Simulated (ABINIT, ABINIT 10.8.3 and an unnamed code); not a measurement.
# Do two plane-wave codes agree on CaO2 (I4/mmm)?

Aim: repeat a many-body step on CaO2 (I4/mmm) in a second program.

Program: ABINIT 10.8.3 and the unnamed code. Level of theory: PBEsol and many-body steps on it, plane waves. Results are calculated unless marked as measured.

## (1) Set-up

It takes space group I4/mmm (No. 139, tetragonal). Conventional cell: a = 3.280 Å, b = 3.280 Å, c = 6.715 Å, α = 90.00°, β = 90.00°, γ = 90.00°. Nearest to Ca lie 10 O at 2.44 to 2.61 Å. Nearest to O lie 1 O at 1.50 Å and 5 Ca at 2.44 to 2.61 Å. Farther neighbours and most contacts between anions are not listed.

As a file:

```cif
data_structure
_symmetry_space_group_name_H-M 'P 1'
_symmetry_Int_Tables_number 1
_cell_length_a 4.0808
_cell_length_b 4.0808
_cell_length_c 4.0808
_cell_angle_alpha 132.605
_cell_angle_beta 132.605
_cell_angle_gamma 69.275
_cell_volume 36.13
loop_
_atom_site_label
_atom_site_type_symbol
_atom_site_fract_x
_atom_site_fract_y
_atom_site_fract_z
_atom_site_occupancy
Ca1 Ca 0.50000 0.50000 0.00000 1
O2 O 0.88795 0.88795 0.00000 1
O3 O 0.11205 0.11205 0.00000 1
```

The cell and positions are those that the Materials Project relaxed with its own functionals (PBE, PBE+U or r2SCAN), kept fixed.

## (2) Empty states on the mesh, 4×4×4 mesh, 77 bands

This step: ABINIT 10.8.3; DFT, PBEsol, plane waves, norm-conserving pseudopotentials.

The sums over transitions need many empty states on a uniform mesh; this step solves for them.

The input, run.abi:

```
acell 3*1.0 Angstrom
rprim 
  -1.640122151100 1.640122151100 3.357568460000
  1.640122151100 -1.640122151100 3.357568460000
  1.640122151100 1.640122151100 -3.357568460000
ntypat 2
znucl 20 8
natom 3
typat 1 2 2
xred 
  0.500000000000 0.500000000000 0.000000000000
  0.887950980000 0.887950980000 0.000000000000
  0.112049020000 0.112049020000 0.000000000000
pp_dirpath "pseudos"
pseudos "Ca.upf, O.upf"
ecut 36
ngkpt 4 4 4
nshiftk 1
shiftk 0 0 0
kptopt 1
chksymbreak 0
irdden 1
istwfk *1
nband 77
prtvol 0
optdriver 6
gwr_task "HDIAGO"
paral_kgb 0
occopt 1
indata_prefix "in"
outdata_prefix "out"
tmpdata_prefix "tmp"
```

Started as:

```bash
$ OMP_NUM_THREADS=1 mpirun -n 4 abinit run.abi > log
```

The log of the run:

```text
.Version 10.8.3 of ABINIT. v10.8.2 released Aug 2026.

 Symmetries : space group I4/m m m (#139); Bravais tI (body-center tetrag.)
[... echo of the input left out ...]
== DATASET  1 ==================================================================
-   mpi_nproc: 4, omp_nthreads: 1 (-1 if OMP is not activated)

--- !DatasetInfo
iteration_state: {dtset: 1, }
dimensions: {natom: 3, nkpt: 13, mband: 77, nsppol: 1, nspinor: 1, nspden: 1, mpw: 2540, }
cutoff_energies: {ecut:  36.0, pawecutdg:  -1.0, }
[...]
Indirect band gap semiconductor
 Fundamental gap:     2.935 (eV)
   VBM:     5.158 (eV) at k: [ 5.0000E-01,  5.0000E-01,  5.0000E-01]
   CBM:     8.093 (eV) at k: [-2.5000E-01, -2.5000E-01,  2.5000E-01]
 Direct gap:         2.936 (eV) at k: [ 5.0000E-01,  5.0000E-01,  5.0000E-01]

== END DATASET(S) ==============================================================
================================================================================

 -outvars: echo values of variables after computation  --------
           etotal      0.0000000000E+00
            nband          77
             nkpt          13
          spgroup         139
 [... the other variables as echoed above ...]

 Calculation completed.
```

Wall time 46 s (4 MPI ranks of Arm Neoverse V2, shared host); peak memory 1.6 GiB.

Numbers from this step:

| Quantity | Value |
| --- | --- |
| gap | 2.935 eV |
| k of the valence top | 0.5, 0.5, 0.5 |
| k of the conduction bottom | -0.25, -0.25, 0.25 |
| least direct gap | 2.936 eV |
| k points computed | 13 |
| lowest point of the top converged band, above the valence top | 66.9333 eV |

On this mesh the gap is 2.935 eV.

The density comes from a self-consistent run that is not shown.

## (3) Screening, 4×4×4 mesh, 34 bands, screening to 114.3 eV

The RPA dielectric matrix is built and inverted for each q.

This step: RPA screening on PBEsol, plane waves, norm-conserving pseudopotentials.

run.abi: that of step 2 with these lines changed.

```diff
@@ -21,10 +21,11 @@
 chksymbreak 0
-irdden 1
 istwfk *1
-nband 77
-prtvol 0
-optdriver 6
-gwr_task "HDIAGO"
-paral_kgb 0
 occopt 1
+irdwfk 1
+optdriver 3
+nband 34
+ecuteps 4.2
+inclvkb 2
+awtr 1
+symchi 1
 indata_prefix "in"
```

The log of the run:

```text
.Version 10.8.3 of ABINIT. v10.8.2 released Aug 2026.

 Symmetries : space group I4/m m m (#139); Bravais tI (body-center tetrag.)
[... echo of the input left out ...]
== DATASET  1 ==================================================================
-   mpi_nproc: 4, omp_nthreads: 1 (-1 if OMP is not activated)

--- !DatasetInfo
iteration_state: {dtset: 1, }
dimensions: {natom: 3, nkpt: 13, mband: 34, nsppol: 1, nspinor: 1, nspden: 1, mpw: 2540, }
cutoff_energies: {ecut:  36.0, pawecutdg:  -1.0, }
electrons: {nelect:   2.20000000E+01, charge:   0.00000000E+00, occopt:   1.00000000E+00, tsmear:   1.00000000E-02, }

 SCREENING: Calculation of the susceptibility and dielectric matrices

 Based on a program developped by R.W. Godby, V. Olevano, G. Onida, and L. Reining.
 Incorporated in ABINIT by V. Olevano, G.-M. Rignanese, and M. Torrent.
.Using double precision arithmetic ; gwpc =  8

[... cell and pseudopotentials left out ...]
--------------------------------------------------------------------------------

 ==== K-mesh for the wavefunctions ====
 Number of points in the irreducible wedge :    13
[... list of points left out ...]
 Together with 16 symmetry operations and time-reversal symmetry
 yields    64 points in the full Brillouin Zone.

 ==== Q-mesh for the screening function ====
 Number of points in the irreducible wedge :    13
[... list of points left out ...]
 Together with 16 symmetry operations and time-reversal symmetry
 yields    64 points in the full Brillouin Zone.

 setmesh: FFT mesh size selected  =    72x   72x   72
          total number of points  =       373248

 vcoul_init : cutoff-mode = AUXILIARY_FUNCTION
 q-points for optical limit:   1
     1)      0.000010    0.000020    0.000030

- screening: taking advantage of time-reversal symmetry
- Maximum band index for partially occupied states nbvw = 11
- Remaining bands to be divided among processors   nbcw = 23
- Number of bands treated by each node ~5

 Number of electrons calculated from density =   22.0000; Expected =   22.0000
 average of density, n =  0.090238
 r_s =    1.3831
 omega_plasma =   28.9768 [eV]

 calculating chi0 at frequencies [eV] :
  1    0.000000E+00    0.000000E+00
  2    0.000000E+00    2.897677E+01

--------------------------------------------------------------------------------
  q-point number  1        q = ( 0.000000, 0.000000, 0.000000) [r.l.u.]
--------------------------------------------------------------------------------
[... chi0 elements left out ...]
 For q-point:  0.000010 0.000020 0.000030
  dielectric constant =   3.3254
  dielectric constant without local fields =   3.5928

  Average fulfillment of the sum rule on Im[epsilon] for q-point    1 :     32.21  [%]
[... wings left out ...]
  q-point number  2        q = ( 0.250000, 0.000000, 0.000000) [r.l.u.]
--------------------------------------------------------------------------------
[... chi0 elements left out ...]
  Average fulfillment of the sum rule on Im[epsilon] for q-point    2 :     52.86  [%]

 [... 11 further q-points ...]
```

The job ended after 2.1 min (4 MPI ranks; peak memory 5.7 GiB).

This step gave:

```yaml
eps_infinity_with_local_fields_on_this_mesh_along_the_program_s_q_direction: 3.325
the_same_without_local_fields: 3.593
plasma_frequency: 28.98 eV
plane_waves_in_the_screening_matrix: 105
```

Local fields lower ε∞ by 7 %. On a Γ-centred mesh this coarse the value itself is usually too large, while a short band sum pulls it down.

## (4) ABINIT, norm-conserving, Godby-Needs plasmon pole

The self-energy is evaluated for the states that the input lists, and the levels follow from it, in one-shot runs by the linearised quasiparticle equation.

This step: G0W0 on PBEsol, plane waves, norm-conserving pseudopotentials.

run.abi: that of step 3 with these lines changed.

```diff
@@ -24,8 +24,19 @@
 irdwfk 1
-optdriver 3
+optdriver 4
 nband 34
+gwcalctyp 0
+ecutsigx 36
+symsigma 1
+nkptgw 3
+kptgw 
+  0.5000000000 0.5000000000 0.5000000000
+  -0.2500000000 -0.2500000000 0.2500000000
+  0.0000000000 0.0000000000 0.0000000000
+bdgw 
+  10 13
+  10 13
+  10 13
 ecuteps 4.2
-inclvkb 2
-awtr 1
-symchi 1
+irdscr 1
+ppmodel 1
 indata_prefix "in"
```

The log of the run:

```text
.Version 10.8.3 of ABINIT. v10.8.2 released Aug 2026.

 Symmetries : space group I4/m m m (#139); Bravais tI (body-center tetrag.)
[... echo of the input left out ...]
== DATASET  1 ==================================================================
-   mpi_nproc: 4, omp_nthreads: 1 (-1 if OMP is not activated)

--- !DatasetInfo
iteration_state: {dtset: 1, }
dimensions: {natom: 3, nkpt: 13, mband: 34, nsppol: 1, nspinor: 1, nspden: 1, mpw: 2540, }
cutoff_energies: {ecut:  36.0, pawecutdg:  -1.0, }
electrons: {nelect:   2.20000000E+01, charge:   0.00000000E+00, occopt:   1.00000000E+00, tsmear:   1.00000000E-02, }

 SIGMA: Calculation of the GW corrections

 Based on a program developped by R.W. Godby, V. Olevano, G. Onida, and L. Reining.
 Incorporated in ABINIT by V. Olevano, G.-M. Rignanese, and M. Torrent.
.Using double precision arithmetic ; gwpc =  8

[... cell and pseudopotentials left out ...]
--------------------------------------------------------------------------------

 ==== K-mesh for the wavefunctions ====
 Number of points in the irreducible wedge :    13
[... list of points left out ...]
 Together with 16 symmetry operations and time-reversal symmetry
 yields    64 points in the full Brillouin Zone.

 ==== Q-mesh for screening function ====
 Number of points in the irreducible wedge :    13
[... list of points left out ...]
 Together with 16 symmetry operations and time-reversal symmetry
 yields    64 points in the full Brillouin Zone.

 vcoul_init : cutoff-mode = AUXILIARY_FUNCTION
 q-points for optical limit:   1
     1)      0.000010    0.000020    0.000030
 setmesh: FFT mesh size selected  =   120x  120x  120
          total number of points  =      1728000

 Number of electrons calculated from density =   22.0000; Expected =   22.0000
 average of density, n =  0.090238
 r_s =    1.3831
 omega_plasma =   28.9768 [eV]

 === KS Band Gaps ===
  >>>> For spin  1
   Minimum direct gap =   2.9358 [eV], located at k-point      :   0.5000  0.5000  0.5000
   Fundamental gap    =   2.9348 [eV], Top of valence bands at :   0.5000  0.5000  0.5000
                                       Bottom of conduction at :  -0.2500 -0.2500  0.2500
 SIGMA fundamental parameters:
 PLASMON POLE MODEL  1
 number of plane-waves for SigmaX                 2525
 number of plane-waves for SigmaC and W            105
 number of plane-waves for wavefunctions          2525
 number of bands                                    34
 number of independent spin polarizations            1
 number of spinorial components                      1
 number of k-points in IBZ                          13
 number of q-points in IBZ                          13
 number of symmetry operations                      16
 number of k-points in BZ                           64
 number of q-points in BZ                           64
 number of frequencies for dSigma/dE                 9
 frequency step for dSigma/dE [eV]                0.25
 number of omega for Sigma on real axis              0
 max omega for Sigma on real axis  [eV]           0.00
 zcut for avoiding poles [eV]                     0.10

 EPSILON^-1 parameters (SCR file):
 dimension of the eps^-1 matrix on file            105
 dimension of the eps^-1 matrix used               105
 number of plane-waves for wavefunctions          2525
 number of bands                                    34
 number of q-points in IBZ                          13
 number of frequencies                               2
 number of real frequencies                          1
 number of imag frequencies                          1

 matrix elements of self-energy operator (all in [eV])

 Perturbative Calculation

--- !SelfEnergy_ee
iteration_state: {dtset: 1, }
kpoint     : [   0.500,    0.500,    0.500, ]
spin       : 1
KS_gap     :    2.936
QP_gap     :    5.807
Delta_QP_KS:    2.872
data: !SigmaeeData |
     Band     E0 <VxcDFT>   SigX SigC(E0)      Z dSigC/dE  Sig(E)    E-E0       E
       10   5.158 -20.226 -25.887   5.021   0.797  -0.255 -20.736  -0.510   4.648
       11   5.158 -20.226 -25.887   5.021   0.797  -0.255 -20.736  -0.510   4.648
       12   8.094 -17.996 -11.681  -3.391   0.808  -0.238 -15.634   2.362  10.455
       13   8.174 -12.356  -6.121  -3.488   0.860  -0.163  -9.994   2.361  10.536

--- !SelfEnergy_ee
iteration_state: {dtset: 1, }
kpoint     : [  -0.250,   -0.250,    0.250, ]
spin       : 1
KS_gap     :    3.467
QP_gap     :    6.497
Delta_QP_KS:    3.030
data: !SigmaeeData |
     Band     E0 <VxcDFT>   SigX SigC(E0)      Z dSigC/dE  Sig(E)    E-E0       E
       10   4.626 -19.468 -25.190   4.965   0.798  -0.253 -20.072  -0.604   4.021
       11   4.626 -19.468 -25.190   4.965   0.798  -0.253 -20.072  -0.604   4.021
[...]
--- !SelfEnergy_ee
iteration_state: {dtset: 1, }
kpoint     : [   0.000,    0.000,    0.000, ]
spin       : 1
KS_gap     :    4.770
QP_gap     :    8.097
Delta_QP_KS:    3.327
data: !SigmaeeData |
     Band     E0 <VxcDFT>   SigX SigC(E0)      Z dSigC/dE  Sig(E)    E-E0       E
[...]
11   4.019 -18.590 -24.397   4.903   0.799  -0.252 -19.312  -0.722   3.297
       12   8.788 -13.094  -6.455  -3.597   0.856  -0.168 -10.489   2.605  11.394
       13   9.572 -20.399 -12.835  -3.859   0.795  -0.257 -17.452   2.947  12.519

== END DATASET(S) ==============================================================
================================================================================

 -outvars: echo values of variables after computation  --------
           etotal      0.0000000000E+00
            nband          34
             nkpt          13
          spgroup         139
 [... the other variables as echoed above ...]

 Calculation completed.
```

It took 34 s on 4 MPI ranks; peak memory 7.8 GiB.

Numbers from this step:

| Item | Value |
| --- | --- |
| G0W0 gap on the points computed | 5.807 eV |
| starting gap on the mesh | 2.935 eV |
| k of the valence top | 0.5, 0.5, 0.5 |
| k of the conduction bottom | 0.5, 0.5, 0.5 |
| Z at the valence top | 0.797 |
| Z at the conduction bottom | 0.808 |
| least direct G0W0 gap on the computed points | 5.807 eV |

The gap on the mesh goes from 2.93 eV to 5.81 eV, a correction of +2.87 eV.

## (5) Screening, 4×4×4 mesh, 34 bands, screening to 114.3 eV

This step: RPA screening on PBEsol, plane waves, norm-conserving pseudopotentials.

run.abi: that of step 4 with these lines changed.

```diff
@@ -24,19 +24,14 @@
 irdwfk 1
-optdriver 4
+optdriver 3
 nband 34
-gwcalctyp 0
-ecutsigx 36
-symsigma 1
-nkptgw 3
-kptgw 
-  0.5000000000 0.5000000000 0.5000000000
-  -0.2500000000 -0.2500000000 0.2500000000
-  0.0000000000 0.0000000000 0.0000000000
-bdgw 
-  10 13
-  10 13
-  10 13
 ecuteps 4.2
-irdscr 1
-ppmodel 1
+inclvkb 2
+awtr 1
+symchi 1
+gwcalctyp 2
+nfreqre 16
+freqremax 40 eV
+nfreqim 8
+spmeth 1
+nomegasf 120
 indata_prefix "in"
```

The log of the run:

```text
.Version 10.8.3 of ABINIT. v10.8.2 released Aug 2026.

 Symmetries : space group I4/m m m (#139); Bravais tI (body-center tetrag.)
[... echo of the input left out ...]
== DATASET  1 ==================================================================
-   mpi_nproc: 4, omp_nthreads: 1 (-1 if OMP is not activated)

--- !DatasetInfo
iteration_state: {dtset: 1, }
dimensions: {natom: 3, nkpt: 13, mband: 34, nsppol: 1, nspinor: 1, nspden: 1, mpw: 2540, }
cutoff_energies: {ecut:  36.0, pawecutdg:  -1.0, }
electrons: {nelect:   2.20000000E+01, charge:   0.00000000E+00, occopt:   1.00000000E+00, tsmear:   1.00000000E-02, }

 SCREENING: Calculation of the susceptibility and dielectric matrices

 Based on a program developped by R.W. Godby, V. Olevano, G. Onida, and L. Reining.
 Incorporated in ABINIT by V. Olevano, G.-M. Rignanese, and M. Torrent.
.Using double precision arithmetic ; gwpc =  8

[... cell and pseudopotentials left out ...]
--------------------------------------------------------------------------------

 ==== K-mesh for the wavefunctions ====
 Number of points in the irreducible wedge :    13
[... list of points left out ...]
 Together with 16 symmetry operations and time-reversal symmetry
 yields    64 points in the full Brillouin Zone.

 ==== Q-mesh for the screening function ====
 Number of points in the irreducible wedge :    13
[... list of points left out ...]
 Together with 16 symmetry operations and time-reversal symmetry
 yields    64 points in the full Brillouin Zone.

 setmesh: FFT mesh size selected  =    72x   72x   72
          total number of points  =       373248

 vcoul_init : cutoff-mode = AUXILIARY_FUNCTION
 q-points for optical limit:   1
     1)      0.000010    0.000020    0.000030

- screening: taking advantage of time-reversal symmetry
- Maximum band index for partially occupied states nbvw = 11
- Remaining bands to be divided among processors   nbcw = 23
- Number of bands treated by each node ~5

 Number of electrons calculated from density =   22.0000; Expected =   22.0000
 average of density, n =  0.090238
 r_s =    1.3831
 omega_plasma =   28.9768 [eV]

 calculating chi0 at frequencies [eV] :
  1    0.000000E+00    0.000000E+00
  2    2.666667E+00    0.000000E+00
  3    5.333333E+00    0.000000E+00
[...]
23    0.000000E+00    7.379880E+01
 24    0.000000E+00    1.039095E+02

--------------------------------------------------------------------------------
  q-point number  1        q = ( 0.000000, 0.000000, 0.000000) [r.l.u.]
--------------------------------------------------------------------------------
[... chi0 elements left out ...]
  [... further frequencies ...]

 No. of calculated frequencies >  15, stop printing
 For q-point:  0.000010 0.000020 0.000030
  dielectric constant =   3.3328
  dielectric constant without local fields =   3.6005

  Average fulfillment of the sum rule on Im[epsilon] for q-point    1 :     32.21  [%]
[... wings left out ...]
  q-point number  2        q = ( 0.250000, 0.000000, 0.000000) [r.l.u.]
--------------------------------------------------------------------------------
[... chi0 elements left out ...]
  [... further frequencies ...]

 No. of calculated frequencies >  15, stop printing
  Average fulfillment of the sum rule on Im[epsilon] for q-point    2 :     52.86  [%]

 [... 11 further q-points ...]
```

The job ended after 2.1 min (4 MPI ranks; peak memory 5.8 GiB; 8.2 min of CPU time).

Numbers from this step:

- ε∞ with local fields, on this mesh, along the program's q direction: 3.333
- the same without local fields: 3.600
- plasma frequency: 28.98 eV
- plane waves in the screening matrix: 105

[end of part 1 of 3]

[Paths, hosts, dates, memory and timing lines, banners, echoed tables and standing remarks are left out of the program output.]

[Logs are printed without paths, hosts, clocks, repeated set-up lines and the standing remarks that a program may print on its own settings, such as how far it seeks lower states.]

[Runs of the session that timed out or met a known fault of the program may be left out.]

[Hosts, paths, dates, database ids (printed as entryN), source tags and the programs' standing remarks are cut or masked in the printed files.]

[G0W0 gaps are taken among the corrected bands and points alone; a level outside them can change the order at an edge.]

[Where the unnamed code stands beside ABINIT at settings called matched, ABINIT's density can come from a denser mesh and the files from another edition; pairs whose starting gaps differed by over 0.03 eV were left out, so agreement reads better than it is.]
